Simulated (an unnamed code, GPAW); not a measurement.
## How H2PdS2 (model structure) absorbs and reflects light

Aim: the dielectric function of H2PdS2 (model structure), and the optical constants that follow from it. The structure is a model built here, which may or may not match a known phase. It was built so: All Ni replaced by Pd and O replaced by S in the P-3m1 structure of NiH2O2. The cell is first relaxed with the unnamed code.

Program: GPAW 26.7.0. Level of theory: DFT, revPBE, plane-wave PAW (GPAW data sets), scalar-relativistic, RPA, optical limit. Results are calculated unless marked as measured.

### Step 1. The structure

Symmetry: P-3m1, No. 164, trigonal system. The conventional cell has a = 3.950 Å, b = 3.950 Å, c = 5.818 Å, α = 90.00°, β = 90.00°, γ = 120.00°. Pd has 6 S at 2.60 Å nearest. Nearest to S lie 1 H at 1.39 Å and 3 Pd at 2.60 Å. Nearest to H lie 1 S at 1.39 Å. All Ni replaced by Pd and O replaced by S in the P-3m1 structure of NiH2O2. Farther neighbours and most contacts between anions are not listed.

### Step 2. Relaxation

The structure was built or cut out here, so it is relaxed before any spectrum is computed.

This step: DFT, revPBE, plane-wave PAW, default files, scalar-relativistic, relaxation (unnamed code).

The input, input.yaml:

```yaml
crystal:
  lattice:
    - [3.9497973579, 0.0, 0.0]
    - [-1.974898679, 3.4206248518, 0.0]
    - [0.0, 0.0, 5.81833396]
  atoms:
    - { symbol: Pd, position: [0.0, 0.0, 0.0] }
    - { symbol: S, position: [0.6666666667, 0.3333333333, 0.7847] }
    - { symbol: S, position: [0.3333333333, 0.6666666667, 0.2153] }
    - { symbol: H, position: [0.6666666667, 0.3333333333, 0.5463] }
    - { symbol: H, position: [0.3333333333, 0.6666666667, 0.4537] }
kpoints:
  mp_grid: { grid: [7, 7, 4] }
scf:
  occupations: { method: fermi_dirac, width: 0.05 }
hamiltonian:
  xc: revpbe
output:
  forces: true
  stress: true
relax:
  f_tol: 0.02
  max_steps: 50
  cell: {}
```

Run with:

```
> dft run input.yaml --threads 1 --pin off --max-ram 4096MiB --backend cpu --events-out ev --progress --plain --runs-dir out
```

Numbers of over 12 decimals in the logs are rounded to 6 here.

The log of the run:

```text
Engine: dft, aarch64-unknown-linux-gnu
Pseudopotentials: kind: paw
Pseudopotential: Pd, paw, valence charge 18, recommended cutoff 420 eV (normal), Pd.paw
Pseudopotential: S, paw, valence charge 6, recommended cutoff 420 eV (normal), S.paw
Pseudopotential: H, paw, valence charge 1, recommended cutoff 420 eV (normal), H.paw
Functional definition: revPBE
  parameter kappa = 1.245
  parameter beta = 0.066725
  exchange = pbe_x(kappa = kappa, mu = beta*pi^2/3)
  correlation = pbe_c(beta = beta)
Crystal: 5 atoms, lattice volume = 78.610 Å³
Basis set: ecut = 420 eV, 1555 PW (Γ), exchange–correlation on 54×54×80 points (8 copies of the dense FFT grid, shifted against one another)
Bands: 21, of which v1, the nominal top of the filled ones, is band 16 counted from 1 (15 counted from 0)
Symmetry: 12 space group operations
Space group: P-3m1 (ITA 164), of the structure as read, at distance tolerance 4.3e-5 Å
k-points: 28 of 196
Non-local potential: Pd, projectors of the file, l = 0: 2, l = 1: 2, l = 2: 2, l = 3: 1
Non-local potential: S, projectors of the file, l = 0: 2, l = 1: 2, l = 2: 2
Non-local potential: H, projectors of the file, l = 0: 2, l = 1: 1
PAW form: soft (Blöchl's): semilocal exchange-correlation on the pseudo side does not see the compensation charge
PAW frozen core: Pd, regenerated for the run's functional, and the local potential with it (the file was generated under x = pbe(κ = 0.804, μ = 0.219515), c = pbe(β = 0.066725))
PAW frozen core: S, regenerated for the run's functional, and the local potential with it (the file was generated under x = pbe(κ = 0.804, μ = 0.219515), c = pbe(β = 0.066725))
PAW one-centre angular grid: Pd, 590 points (default); XC on 64 Gauss nodes
PAW one-centre angular grid: S, 110 points (default); XC on 64 Gauss nodes
PAW one-centre angular grid: H, 110 points (default); XC on 64 Gauss nodes
Initial density: superposition of atomic densities (neutral atoms: chi_scale 0, normalization atom), corrected by the library's trained network
Initial wavefunctions: pseudopotential atomic-orbital guess
Functional: x = revpbe(κ = 1.245, μ = 0.219515), c = pbe(β = 0.066725)
SCF iter   1: F=—  HF=-8819.374792 eV  |F-HF|=—  |Δ(HF+E_count)|=         —  Δρ=5.29e-3  dr2=1.91e-2  ethr=1.77e-3  ⟨swp⟩=5.9  Hψ=2987  notcnv=0
preconditioner: auto → LDOS  [metal: Δε(μ)=0.031 eV  Ē_g=9.115 eV  σ=0.050 eV  W_gap=0.15  n_scr=22 (ndim 8)  ℏωp=20.5 eV  f_vac=0.053  D(μ)=2.72/eV (n_scr^D=22)  β→1.0]
SCF iter   2: F=—  HF=-8819.372352 eV  |F-HF|=—  |Δ(HF+E_count)|=   2.44e-3  Δρ=2.00e-3  dr2=4.59e-3  ethr=5.98e-5  ⟨swp⟩=2.9  Hψ=1343  notcnv=0
SCF iter   3: F=—  HF=-8819.372401 eV  |F-HF|=—  |Δ(HF+E_count)|=   4.99e-5  Δρ=1.41e-3  dr2=1.92e-3  ethr=1.43e-5  ⟨swp⟩=2.0  Hψ=953  notcnv=0
SCF iter   4: F=—  HF=-8819.372245 eV  |F-HF|=—  |Δ(HF+E_count)|=   1.57e-4  Δρ=4.94e-4  dr2=4.27e-4  ethr=6.00e-6  ⟨swp⟩=2.0  Hψ=897  notcnv=0
SCF iter   5: F=—  HF=-8819.372246 eV  |F-HF|=—  |Δ(HF+E_count)|=   1.47e-6  Δρ=1.33e-4  dr2=1.20e-5  ethr=1.33e-6  ⟨swp⟩=2.2  Hψ=867  notcnv=0
SCF iter   6: F=—  HF=-8819.372198 eV  |F-HF|=—  |Δ(HF+E_count)|=   4.84e-5  Δρ=1.97e-5  dr2=1.50e-7  ethr=3.74e-8  ⟨swp⟩=2.0  Hψ=905  notcnv=0
SCF iter   7: F=-8819.372198 eV  HF=-8819.372198 eV  |F-HF|=7.28e-11  |Δ(HF+E_count)|=   5.21e-7  Δρ=5.53e-6  dr2=2.03e-8  ethr=3.13e-10  ⟨swp⟩=4.5  Hψ=1976  notcnv=0
SCF 1 converged in 7 iterations: F = -8819.372198 eV  dr2 = 2.03e-8
  greatest PAW one-centre occupation: 1.000 electrons in one spin orbital (limit 2), on the Pd atom at site 0 (counted from 0), in its partial waves of l = 0
relax step   1: F+E_penalty+E_count = -8819.37219838 eV  Δ(F+E_penalty+E_count) = +0.000e0 eV  max|allowed force component| = 5.558e-1 eV/Å  Δτ_max = 0.0000 Å  P = -2.117 GPa  Ω = 78.610 Å³  (7 SCF iters, dr2 threshold 1.00e-7 eV, accepted)
Crystal: 5 atoms, lattice volume = 80.727 Å³
Basis set: ecut = 420 eV, 1579 PW (Γ), exchange–correlation on 54×54×80 points (8 copies of the dense FFT grid, shifted against one another)
Initial density: handed on by an earlier stage of this run
Initial wavefunctions: those handed on with the density
iter 1 solved again at ethr=6.16e-4 eV; its pass at ethr=3.10e-3 eV (dr2=1.97e-1 eV) is discarded
SCF iter   1: F=—  HF=-8819.541793 eV  |F-HF|=—  |Δ(HF+E_count)|=         —  Δρ=2.38e-2  dr2=2.03e-1  ethr=6.16e-4  ⟨swp⟩=1.0  Hψ=3597  notcnv=0
preconditioner: auto → LDOS  [metal: Δε(μ)=0.103 eV  Ē_g=9.343 eV  σ=0.050 eV  W_gap=0.46  n_scr=22 (ndim 8)  ℏωp=20.2 eV  f_vac=0.128  D(μ)=1.72/eV (n_scr^D=8)  β→1.0]
SCF iter   2: F=—  HF=-8819.529501 eV  |F-HF|=—  |Δ(HF+E_count)|=   1.23e-2  Δρ=5.12e-3  dr2=3.00e-2  ethr=6.16e-4  ⟨swp⟩=2.7  Hψ=1085  notcnv=0
SCF iter   3: F=—  HF=-8819.523530 eV  |F-HF|=—  |Δ(HF+E_count)|=   5.97e-3  Δρ=2.12e-3  dr2=6.61e-3  ethr=9.37e-5  ⟨swp⟩=2.1  Hψ=1004  notcnv=0
SCF iter   4: F=—  HF=-8819.521875 eV  |F-HF|=—  |Δ(HF+E_count)|=   1.66e-3  Δρ=3.72e-4  dr2=1.02e-4  ethr=2.06e-5  ⟨swp⟩=2.0  Hψ=842  notcnv=0
SCF iter   5: F=—  HF=-8819.521896 eV  |F-HF|=—  |Δ(HF+E_count)|=   2.11e-5  Δρ=1.14e-4  dr2=1.13e-5  ethr=3.19e-7  ⟨swp⟩=2.1  Hψ=882  notcnv=0
SCF iter   6: F=—  HF=-8819.521903 eV  |F-HF|=—  |Δ(HF+E_count)|=   7.17e-6  Δρ=4.45e-5  dr2=2.00e-6  ethr=3.54e-8  ⟨swp⟩=2.1  Hψ=902  notcnv=0
SCF iter   7: F=-8819.521903 eV  HF=-8819.521903 eV  |F-HF|=1.30e-8  |Δ(HF+E_count)|=   1.20e-7  Δρ=7.30e-6  dr2=5.51e-8  ethr=1.56e-9  ⟨swp⟩=4.5  Hψ=1960  notcnv=0
SCF 2 converged in 7 iterations: F = -8819.521903 eV  dr2 = 5.51e-8
relax step   2: F+E_penalty+E_count = -8819.52190315 eV  Δ(F+E_penalty+E_count) = -1.497e-1 eV  max|allowed force component| = 4.754e-1 eV/Å  Δτ_max = 0.1947 Å  P = +0.830 GPa  Ω = 80.727 Å³  energy of the carried Pulay correction = -9.368e-4 eV  (7 SCF iters, dr2 threshold 5.00e-7 eV, accepted)
Crystal: 5 atoms, lattice volume = 83.380 Å³
Basis set: ecut = 420 eV, 1639 PW (Γ), exchange–correlation on 54×54×80 points (8 copies of the dense FFT grid, shifted against one another)
iter 1 solved again at ethr=7.14e-5 eV; its pass at ethr=3.10e-3 eV (dr2=2.28e-2 eV) is discarded
SCF iter   1: F=—  HF=-8819.555672 eV  |F-HF|=—  |Δ(HF+E_count)|=         —  Δρ=5.63e-3  dr2=2.41e-2  ethr=7.14e-5  ⟨swp⟩=1.0  Hψ=3391  notcnv=0
preconditioner: auto → LDOS  [insulator: Δε(μ)=0.142 eV  Ē_g=9.268 eV  σ=0.050 eV  W_gap=0.61  n_scr=22 (ndim 8)  ℏωp=19.9 eV  f_vac=0.134  D(μ)=1.65/eV (n_scr^D=8)  ε∞_Penn≈5.6  β→1.0]
SCF iter   2: F=—  HF=-8819.553622 eV  |F-HF|=—  |Δ(HF+E_count)|=   2.05e-3  Δρ=1.99e-3  dr2=3.66e-3  ethr=7.14e-5  ⟨swp⟩=2.0  Hψ=1043  notcnv=0
[...]
relax step  10: F+E_penalty+E_count = -8819.59645875 eV  Δ(F+E_penalty+E_count) = -3.044e-3 eV  max|allowed force component| = 8.116e-2 eV/Å  Δτ_max = 0.0835 Å  P = +0.231 GPa  Ω = 96.907 Å³  energy of the carried Pulay correction = -2.421e-3 eV  (6 SCF iters, dr2 threshold 2.84e-7 eV, accepted)
relax step  11: F+E_penalty+E_count = -8819.59692431 eV  Δ(F+E_penalty+E_count) = -4.656e-4 eV  max|allowed force component| = 4.652e-3 eV/Å  Δτ_max = 0.0102 Å  P = +0.045 GPa  Ω = 97.629 Å³  energy of the carried Pulay correction = -2.790e-3 eV  (5 SCF iters, dr2 threshold 5.00e-7 eV, accepted)
relax step  12: F+E_penalty+E_count = -8819.59528337 eV  Δ(F+E_penalty+E_count) = +1.641e-3 eV  max|allowed force component| = 5.421e-2 eV/Å  Δτ_max = 0.0744 Å  P = +0.127 GPa  Ω = 101.138 Å³  energy of the carried Pulay correction = -4.794e-3 eV  (7 SCF iters, dr2 threshold 1.29e-8 eV, accepted)
relax step  13: F+E_penalty+E_count = -8819.59612753 eV  Δ(F+E_penalty+E_count) = -8.442e-4 eV  max|allowed force component| = 2.029e-3 eV/Å  Δτ_max = 0.0171 Å  P = -0.020 GPa  Ω = 100.511 Å³  energy of the carried Pulay correction = -4.407e-3 eV  (5 SCF iters, dr2 threshold 1.84e-7 eV, accepted)
relax step  14: F+E_penalty+E_count = -8819.59646610 eV  Δ(F+E_penalty+E_count) = -3.386e-4 eV  max|allowed force component| = 3.701e-3 eV/Å  Δτ_max = 0.0090 Å  P = +0.004 GPa  Ω = 100.024 Å³  energy of the carried Pulay correction = -4.116e-3 eV  (7 SCF iters, accepted)
relax step  15: F+E_penalty+E_count = -8819.60152273 eV  Δ(F+E_penalty+E_count) = -5.057e-3 eV  max|allowed force component| = 4.623e-3 eV/Å  Δτ_max = 0.0000 Å  P = +0.018 GPa  Ω = 100.024 Å³  stress off target by 9.87e-2 GPa  SCF on the basis re-selected at this cell (its energy is not comparable with the rows above)  (7 SCF iters)
relax step  16: F+E_penalty+E_count = -8819.60185492 eV  Δ(F+E_penalty+E_count) = -3.322e-4 eV  max|allowed force component| = 5.699e-3 eV/Å  Δτ_max = 0.0292 Å  P = +0.024 GPa  Ω = 101.495 Å³  energy of the carried Pulay correction = -4.911e-4 eV  (6 SCF iters, dr2 threshold 2.44e-8 eV, accepted)
relax step  17: F+E_penalty+E_count = -8819.60141994 eV  Δ(F+E_penalty+E_count) = +4.350e-4 eV  max|allowed force component| = 6.411e-2 eV/Å  Δτ_max = 0.0760 Å  P = +0.151 GPa  Ω = 105.353 Å³  energy of the carried Pulay correction = -1.998e-3 eV  (7 SCF iters, dr2 threshold 2.48e-8 eV, accepted)
relax step  18: F+E_penalty+E_count = -8819.60135348 eV  Δ(F+E_penalty+E_count) = +6.646e-5 eV  max|allowed force component| = 8.724e-3 eV/Å  Δτ_max = 0.0126 Å  P = +0.045 GPa  Ω = 106.208 Å³  energy of the carried Pulay correction = -2.377e-3 eV  (5 SCF iters, dr2 threshold 3.00e-7 eV, accepted)
relax step  19: F+E_penalty+E_count = -8819.60099698 eV  Δ(F+E_penalty+E_count) = +3.565e-4 eV  max|allowed force component| = 7.901e-3 eV/Å  Δτ_max = 0.0139 Å  P = +0.015 GPa  Ω = 107.056 Å³  energy of the carried Pulay correction = -2.771e-3 eV  (6 SCF iters, dr2 threshold 1.52e-8 eV, accepted)
relax step  20: F+E_penalty+E_count = -8819.60110279 eV  Δ(F+E_penalty+E_count) = -1.058e-4 eV  max|allowed force component| = 3.486e-3 eV/Å  Δτ_max = 0.0046 Å  P = -0.009 GPa  Ω = 106.839 Å³  energy of the carried Pulay correction = -2.669e-3 eV  (7 SCF iters, accepted)
Basis set: ecut = 420 eV, 2125 PW (Γ), exchange–correlation on 54×54×108 points (8 copies of the dense FFT grid, shifted against one another)
iter 1 solved again at ethr=2.02e-7 eV; its pass at ethr=3.10e-3 eV (dr2=6.47e-5 eV) is discarded
SCF iter   1: F=—  HF=-8819.599429 eV  |F-HF|=—  |Δ(HF+E_count)|=         —  Δρ=2.58e-4  dr2=1.29e-5  ethr=2.02e-7  ⟨swp⟩=3.0  Hψ=4663  notcnv=0
preconditioner: auto → LDOS  [insulator: Δε(μ)=0.263 eV  Ē_g=9.030 eV  σ=0.050 eV  W_gap=0.85  n_scr=22 (ndim 8)  ℏωp=17.6 eV  f_vac=0.312  D(μ)=1.06/eV (n_scr^D=2)  ε∞_Penn≈4.8  β→1.0]
SCF iter   2: F=—  HF=-8819.603629 eV  |F-HF|=—  |Δ(HF+E_count)|=   4.20e-3  Δρ=6.88e-5  dr2=2.89e-5  ethr=4.03e-8  ⟨swp⟩=3.2  Hψ=1313  notcnv=0
SCF iter   3: F=—  HF=-8819.603629 eV  |F-HF|=—  |Δ(HF+E_count)|=   1.18e-8  Δρ=2.98e-5  dr2=1.88e-6  ethr=4.03e-8  ⟨swp⟩=2.1  Hψ=859  notcnv=0
SCF iter   4: F=—  HF=-8819.603625 eV  |F-HF|=—  |Δ(HF+E_count)|=   3.06e-6  Δρ=1.37e-5  dr2=8.71e-7  ethr=5.87e-9  ⟨swp⟩=2.0  Hψ=866  notcnv=0
SCF iter   5: F=—  HF=-8819.603629 eV  |F-HF|=—  |Δ(HF+E_count)|=   3.73e-6  Δρ=7.08e-6  dr2=5.09e-8  ethr=2.72e-9  ⟨swp⟩=2.0  Hψ=871  notcnv=0
SCF iter   6: F=—  HF=-8819.603629 eV  |F-HF|=—  |Δ(HF+E_count)|=   1.22e-8  Δρ=7.18e-7  dr2=7.65e-10  ethr=1.59e-10  ⟨swp⟩=2.1  Hψ=918  notcnv=0
SCF iter   7: F=-8819.603629 eV  HF=-8819.603629 eV  |F-HF|=2.95e-10  |Δ(HF+E_count)|=   8.45e-9  Δρ=1.09e-7  dr2=1.61e-11  ethr=1.00e-12  ⟨swp⟩=3.5  Hψ=2505  notcnv=0
SCF 21 converged in 7 iterations: F = -8819.603629 eV  dr2 = 1.61e-11
relax step  21: F+E_penalty+E_count = -8819.60362921 eV  Δ(F+E_penalty+E_count) = -2.526e-3 eV  max|allowed force component| = 3.631e-3 eV/Å  Δτ_max = 0.0000 Å  P = -0.020 GPa  Ω = 106.839 Å³  stress off target by 2.56e-2 GPa  SCF on the basis re-selected at this cell (its energy is not comparable with the rows above)  (7 SCF iters)
basis re-selected at this cell: Δ(F+E_penalty+E_count) = -2.526e-3 eV, ΔP = -0.011 GPa vs the last step (what re-selecting the basis moved, of the pressure what is left beyond the Pulay correction that the steps carried, after the strain that the cell walked since its last selection, with what the two solves' SCF thresholds leave and, on support functions, any second-order correction that the steps lacked; it is no measure of the basis error at this ecutwfc). The dense FFT grid was sized anew with the basis: this SCF ran on 27×27×54 points, the steps before it on 27×27×50, so part of this shift can come from that change (see relax.cell in the input reference). [rest of the remark cut]
SCF converged after 7 iterations
Free energy (F): -8819.603629 eV
Harris-Foulkes:  -8819.603629 eV  (|F-HF|=2.95e-10)
Internal energy: -8819.592140 eV  (E = F + TS)
E sigma→0 (E₀):  -8819.597884 eV
Entropy (-TS):   -0.011490 eV (-2.298 meV/atom)
Fermi energy:    3.861163 eV
--- Per-component energies (eV) ---
  E_band       = -476.676335
  E_kinetic    = 749.505782
  E_local      = -5627.721920  (includes V_loc(G=0)·N_el)
  E_nonlocal   = 278.043386
  E_hartree    = 2434.544404
  E_xc         = -378.621304
  E_vxc        = -405.644019  (∫ρ·V_xc dr)
  E_paw        = -4962.227567  (= ΣΔE_a)
  E_vpaw       = -339.946357  (= ΣTr[D̂ρ^β])
  E_aug_tail   = -0.002187  (compensation charges beyond the density's cutoff)
  E_ewald      = -1312.979543
  E_core_change = -0.133191  (= ΣΔE_core)
  E_smearing   = -0.011490  (= −TS)
  E_closure    = -0.000000  (closes the sum)
  Σ components = -8819.603629   (vs F -8819.603629, Δ=0.00e0)
--- Forces (eV/Å), atoms counted from 1 ---
  atom   1  Pd     0.00000000     0.00000000     0.00000000
  atom   2  S     -0.00000000     0.00000000    -0.00189028
  atom   3  S      0.00000000    -0.00000000     0.00189028
  atom   4  H      0.00000000     0.00000000     0.00363082
  atom   5  H     -0.00000000     0.00000000    -0.00363082
  max |Σ_I F_I| component: 1.85e-17 eV/Å
--- Stress (GPa, compression-positive) ---
       -0.025603      -0.000000       0.000000
        0.000000      -0.025603      -0.000000
        0.000000      -0.000000      -0.007803
  P = ⅓ Tr σ = -0.0197 GPa (-0.197 kbar)
--- Relaxed structure (18 steps of the walk, 18 accepted, 3 SCFs on fresh bases) ---
  F+E_penalty+E_count = -8819.60362921 eV   max|allowed force component| = 3.631e-3 eV/Å   (the final SCF, on the basis selected at the relaxed cell)
  cell:  # Å, volume = 106.8388 Å³
    - [3.997806, 2.921841463378417e-11, 0]
    - [-1.998903, 3.462202, 0]
    - [0, 0, 7.718889]
  atoms:
    - { symbol: Pd, position: [0, 0, 0] }
    - { symbol: S, position: [0.666667, 0.333333, 0.856660] }
    - { symbol: S, position: [0.333333, 0.666667, 0.143340] }
    - { symbol: H, position: [0.666667, 0.333333, 0.679126] }
    - { symbol: H, position: [0.333333, 0.666667, 0.320874] }
```

Run time: 93 s. Hardware: 1 thread of Arm Neoverse N1, shared host; peak memory 0.38 GiB.

Relaxation path:

```
step  energy less that of the first step (eV)  largest force component (eV/Å)  pressure (GPa)  volume (Å³)
   1                                   0.0000                          0.5558           -2.12        78.61
   2                                  -0.1497                          0.4754            0.83        80.73
   3                                  -0.1807                          0.0966            0.14        83.38
   4                                  -0.1976                          0.2531            0.23        87.16
   5                                  -0.2051                          0.1818            0.03        90.74
   6                                  -0.2062                          0.0554           -0.18        90.94
   7                                  -0.2063                          0.0006           -0.02        91.04
  8*                                  -0.2175                          0.0039            0.15        91.04
   9                                  -0.2212                          0.0144            0.19        93.18
  10                                  -0.2243                          0.0812            0.23        96.91
  11                                  -0.2247                          0.0047            0.05        97.63
  12                                  -0.2231                          0.0542            0.13       101.14
  13                                  -0.2239                          0.0020           -0.02       100.51
  14                                  -0.2243                          0.0037            0.00       100.02
 15*                                  -0.2293                          0.0046            0.02       100.02
  16                                  -0.2297                          0.0057            0.02       101.49
  17                                  -0.2292                          0.0641            0.15       105.35
  18                                  -0.2292                          0.0087            0.05       106.21
  19                                  -0.2288                          0.0079            0.02       107.06
  20                                  -0.2289                          0.0035           -0.01       106.84
 21*                                  -0.2314                          0.0036           -0.02       106.84
```

Relaxation steps marked * repeat the geometry before them on a plane-wave basis chosen anew for their cell, so energy and pressure can jump there.

The run keeps the 12 symmetry operations that it works with, so distortions that break them were not tested.

```
     cell as run  before  after   change
           a (Å)   3.950  3.998   +1.2 %
           b (Å)   3.950  3.998   +1.2 %
           c (Å)   5.818  7.719  +32.7 %
volume (Å³/atom)   15.72  21.37  +35.9 %
```

The atoms that moved most (Å, as changes of fractional coordinates times the final cell):

```
atom     dx     dy      dz  length
  H5  0.000  0.000  -1.025   1.025
  H4  0.000  0.000   1.025   1.025
  S2  0.000  0.000   0.555   0.555
  S3  0.000  0.000  -0.555   0.555
```

Final coordinates:

```cif
data_structure
_symmetry_space_group_name_H-M 'P 1'
_symmetry_Int_Tables_number 1
_cell_length_a 3.9978
_cell_length_b 3.9978
_cell_length_c 7.7189
_cell_angle_alpha 90.000
_cell_angle_beta 90.000
_cell_angle_gamma 120.000
_cell_volume 106.84
loop_
_atom_site_label
_atom_site_type_symbol
_atom_site_fract_x
_atom_site_fract_y
_atom_site_fract_z
_atom_site_occupancy
Pd1 Pd 0.00000 0.00000 0.00000 1
S2 S 0.66667 0.33333 0.85666 1
S3 S 0.33333 0.66667 0.14334 1
H4 H 0.66667 0.33333 0.67913 1
H5 H 0.33333 0.66667 0.32087 1
```

The relaxation ends with a largest force component of 0.0036 eV/Å and a pressure of -0.02 GPa.

[end of part 1 of 3]

[Machine, clock and banner lines and Python warnings are left out of the logs.]

[Logs are printed without paths, hosts, clocks, repeated set-up lines and the standing remarks that a program may print on its own settings, such as how far it seeks lower states.]

[Hosts, paths, dates, database ids (printed as entryN), source tags and the programs' standing remarks are cut or masked in the printed files.]
